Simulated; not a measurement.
# NbC (Niobocarbide, Fm-3m): optical mode 2 T1u, singlet against strain, fitted and tested on a withheld row

System: NbC (Niobocarbide, Fm-3m), 1 C and 1 Nb in the cell. From the study “NbC (Niobocarbide, Fm-3m) under biaxial strain in the (001) plane”.

Method: DFT PBEsol, scalar-relativistic, plane waves, PAW; PAW set soft_1. Settings shared by all rows: cutoff 420 eV, 16×16×16 k-mesh. These are harmonic frequencies at zero temperature: anharmonic shifts, linewidths and thermal expansion are left out. The runs are without spin polarisation, although the cell has an odd electron count. The PAW files were made for PBE; the program adapts parts of them to the functional of the run, but their partial waves stay those of PBE, an approximation that was not tested in this session. Only the zone centre was solved, so an instability at another wavevector cannot show here.

Optical modes are counted from below at rest and tracked from member to member by their patterns, and modes that stay within 0.3 cm⁻¹ of each other stand once; labels, where given, are those at rest; the edges not held and the atoms are relaxed in each cell; all runs use 16×16×16 k points and Methfessel-Paxton smearing of 0.2 eV.

Results; the value marked ? is withheld:

```csv
strain (%),"optical mode 2 T1u, singlet (cm⁻¹)"
-4,468.9
-3,494.8
-2,?
-1,532.2
0,545.1
1,554.8
2,562.2
3,568.6
4,575.2
```

Choose a law, fit it, and give the withheld optical mode 2 T1u, singlet (strain = -2 %).

**Law.** A mode that keeps its pattern shifts smoothly with strain, linearly at first; a cubic holds the slope and its change. In symbols, ω = c0 + c1 x + c2 x² + c3 x³, x in %, with optical mode 2 T1u, singlet in cm⁻¹.

**Fit.** Least squares on 8 rows gives c0 = 544.881, c1 = 11.04, c2 = -1.4366 and c3 = 0.14034.

```csv
strain (%),computed,fit,computed − fit
-4,468.9,468.75,0.15
-3,494.8,495.04,-0.24
-1,532.2,532.26,-0.06
0,545.1,544.88,0.22
1,554.8,554.62,0.18
2,562.2,562.34,-0.14
3,568.6,568.86,-0.26
4,575.2,575.04,0.16
```

At zero strain the mode shifts by 11 cm⁻¹, or 2.03 %, for each percent of strain.

**Prediction.** At strain = -2 % the law predicts 515.93 cm⁻¹. The computed value is 515.4 cm⁻¹, 0.53 below the prediction (0.1 % of it). The row lies between fitted rows, so this is an interpolation. The miss is 2.9 times the rms residual of the fit, 0.19.

Measured cost of this study's runs, whether or not they are used above (PBEsol, NbC, 2 atoms, k-mesh 16×16×16, cutoff 420 eV), all on 4 threads of Arm Neoverse V2, shared host:

| run | runs | wall time |
| --- | --- | --- |
| cell relaxation | 10 | 2.4 to 9.1 s each |
| DFPT phonons | 9 | 7.5 to 19 s each |

[Logs are printed without paths, hosts, clocks, repeated set-up lines and the standing remarks that a program may print on its own settings, such as how far it seeks lower states.]

[Hosts, paths, dates, database ids (printed as entryN), source tags and the programs' standing remarks are cut or masked in the printed files.]
